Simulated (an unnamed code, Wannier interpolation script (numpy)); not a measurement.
# Strain and the Hall conductivities of MgTe, part 2 of 2

How sensitive is the Hall response of MgTe to the lattice?

unnamed code; PBEsol, plane waves, spinors with spin–orbit coupling; Wannier interpolation.

So far. Step 6 (The Wannier set): The run wrote the overlaps, projections and energies for the next step. Step 8 (The state with spin–orbit coupling, the unnamed code): The run, held to time reversal, converged; its Fermi energy lies at 7.95 eV on this program's zero.

## (9) Wannier functions

Level of this step: PBEsol plane-wave DFT on spinors with spin-orbit coupling, PAW potentials; Wannier functions (unnamed code).

The Wannier step is made anew for this run.

Trial orbitals: Te 5s and Te 5p (8 spinor functions). The windows are counted from the Fermi energy of the run before: outer to 10.0 eV above it, frozen to -3.6 eV.

Contents of input.yaml:

```yaml
crystal:
  lattice:
    - [0.0, 3.03368817, 2.85349941]
    - [3.03368817, 0.0, 2.85349941]
    - [3.03368817, 3.03368817, 0.0]
  atoms:
    - { symbol: Mg, position: [0.0, 0.0, 0.0] }
    - { symbol: Te, position: [0.5, 0.5, 0.5] }
kpoints:
  mp_grid: { grid: [6, 6, 6] }
scf:
  occupations: { method: fermi_dirac, width: 0.05 }
  n_extra_bands: 2
  max_iter: 120
hamiltonian:
  xc: pbesol
magnetization:
  noncollinear: true
  spin_orbit: true
checkpoint:
  read: ck
output:
  wannier:
    kmesh: [4, 4, 4]
    projections: [{ species: Te, l: s, shell: 5 }, { species: Te, l: p, shell: 5 }]
    seedname: w
    disentanglement: { window: [-4.02, 17.95], frozen_window: [-4.02, 4.32] }
```

The run is started by

```
$ dft run input.yaml --threads 2 --pin off --max-ram 5120MiB --backend cpu --events-out ev --progress --plain --runs-dir out
```

Numbers of over 12 decimals in the logs are rounded to 6 here.

The program printed:

```text
[...]
Crystal: 2 atoms, lattice volume = 52.523 Å³
Basis set: ecut = 420 eV, 1009 PW (Γ)
Bands: 28, of which v1, the nominal top of the filled ones, is band 26 counted from 1 (25 counted from 0)
Symmetry: 16 space group operations + 16 with time reversal
[...]
k-points: 30 of 216
Projection manifold: j_resolved (fully-relativistic pseudo-atomic orbitals)
[...]
Entropy (-TS):   -0.000815 eV (-0.407 meV/atom)
Fermi energy:    7.948469 eV
[...]
--- Band table (eV; the first three rows and the last of 30) ---
  k-point 0: bands = [... 22 lower, 7.7787, 7.7787, 8.0046, 8.0046, 9.7316, 9.7316]
  k-point 1: bands = [... 22 lower, 7.1793, 7.1793, 7.7233, 7.7233, 10.8767, 10.8767]
  k-point 2: bands = [... 22 lower, 6.8735, 6.8735, 7.4488, 7.4488, 10.8153, 10.8153]
  k-point 29: bands = [... 22 lower, 5.3905, 5.3905, 5.7881, 5.7881, 7.8617, 7.8617]
[key lines of the parts left out:]
SCF converged after 2 iterations
Magnetization: |M| = 0.0000 μB,  M = (+0.0000, +0.0000, +0.0000) μB
Free energy (F): -8817.865152 eV
```

Run time: 17 s. Hardware: 2 threads of Arm Neoverse V2, shared host; peak memory 0.48 GiB.

The run wrote the overlaps, projections and energies for the next step.

## (10) Interpolation on dense meshes

The script again builds its own model from the overlaps and sums it.

Contents of berry.in:

```
seed = w
model = projections
fermi_energy = 7.94848
temperature = 300
threads = 2
electrons = 8
meshes = 28 28 28  60 60 60  92 92 92
reduce_mesh = true
outer_window = -4.02 17.02
frozen_window = -4.02 4.57
subspace_iterations = 15
spread_steps = 150
start = atomic
broadening = 0.05
bands_file = bands.tsv
path = 0 0 0  -0 0.5 0.5  0.25 0.75 0.5  -0 0.5 0  0 0 0  0.5 0.5 0
check_window = 0.3
```

The run is started by

```
$ python berry.py berry.in
```

The program printed:

```text
Wannier interpolation of Berry-phase quantities

 bands 46, functions 8, k-points 64 (4 4 4), neighbours 12
 states in the outer window: 12 to 26; frozen: 2 to 6
 subspace: Omega_I = 11.6385 A^2 after 14 iterations; least singular value of the projections 8.11e-01; spread descent 9 steps; share on the trial orbitals 0.9909
 total spread 17.3404 A^2
   n      centre (A)                     spread (A^2)
   1    3.0337    3.0337    2.8535     1.4763
   2    3.0337    3.0337    2.8535     1.4763
   3    3.0337    3.0337    2.8535     2.4615
   4    3.0337    3.0337    2.8535     2.4615
   5    3.0337    3.0337    2.8535     2.3662
   6    3.0337    3.0337    2.8535     2.3662
[...]
sums are averaged over 32 operations of the point group (16 with time reversal)
 Fermi level of the model for 8 electrons at 300 K: 8.2301 eV (+282 meV from the typed one)

 bands on the path within 0.3 eV of the Fermi level: miss against the run's own, r.m.s. 1362.8 meV, largest 2266 meV (38 levels)
 model ready after 1 s

 anomalous Hall conductivity at the Fermi level (S/cm)
   mesh            T = 0: yz          zx          xy    |  T: yz          zx          xy       seconds   points summed
   28   28   28          0.0         0.0         0.0  |         0.0         0.0         0.0       1.2     21952
   60   60   60          0.0         0.0         0.0  |         0.0         0.0         0.0       1.0     18432
   92   92   92          0.0         0.0         0.0  |         0.0         0.0         0.0       2.8     59904
 mesh 28 28 28: spin Hall z:xy x:yz y:zx       0.0       0.0       0.0; orbital       0.0       0.0       0.0; Nernst   0.000   0.000   0.000
 mesh 60 60 60: spin Hall z:xy x:yz y:zx       0.0       0.0       0.0; orbital       0.0       0.0       0.0; Nernst   0.000   0.000   0.000
 mesh 92 92 92: spin Hall z:xy x:yz y:zx       0.0       0.0       0.0; orbital       0.0       0.0       0.0; Nernst   0.000   0.000   0.000
 largest part removed by the averaging on the shifted mesh 28 28 28 (noise of model and mesh): ahc 0, shc 0, ohc 0

 at the Fermi level, T = 300 K: states below 8.000, density of states 0.000 /eV a cell
[...]
plasma energies xx yy zz (eV):    0.004    0.004    0.004
[...]
spin Hall conductivity ((hbar/e) S/cm); rows current, columns field
   x         0.0        0.0        0.0
             0.0        0.0        0.0
             0.0        0.0        0.0
   y         0.0        0.0        0.0
             0.0        0.0        0.0
             0.0        0.0        0.0
   z         0.0        0.0        0.0
             0.0        0.0        0.0
             0.0        0.0        0.0
 orbital (atom-centred) Hall conductivity ((hbar/e) S/cm); rows current, columns field
   x         0.0        0.0        0.0
             0.0        0.0        0.0
             0.0        0.0        0.0
   y         0.0        0.0        0.0
             0.0        0.0        0.0
             0.0        0.0        0.0
   z         0.0        0.0        0.0
             0.0        0.0        0.0
             0.0        0.0        0.0
[...]
done after 6 s
```

It took 6.6 s on 2 threads; peak memory 0.17 GiB; 12 s of CPU time.

The model misses the run's bands near the Fermi energy by more than 50 meV r.m.s. or 400 meV, so its sums are not taken as properties.

Read from the output:

| Item | Value |
| --- | --- |
| least singular value of the projections | 0.8106 |
| miss along the path near the Fermi energy, r.m.s. | 1.363 eV |
| miss along the path near the Fermi energy, largest | 2.266 eV |

## (11) What came out

- comparison: none obtained

**Reading.** Fewer than two runs gave values that stand (unstrained: the model missed its limits, volume strain +0.030: the model missed its limits and axial strain -0.040: the model missed its limits), so the series gives no comparison.

[Logs and program files are shortened in this print: banners, set-up blocks, solver, clock and traceback lines can be left out without a mark of their own.]

[Logs are printed without paths, hosts, clocks, repeated set-up lines and the standing remarks that a program may print on its own settings, such as how far it seeks lower states.]

[Hosts, paths, dates, database ids (printed as entryN), source tags and the programs' standing remarks are cut or masked in the printed files.]

[Where a cell is said to come from a database of computed structures, the database is the Materials Project.]

[Lattice constants of own cells that a recipe calls measured were typed without a cited source.]
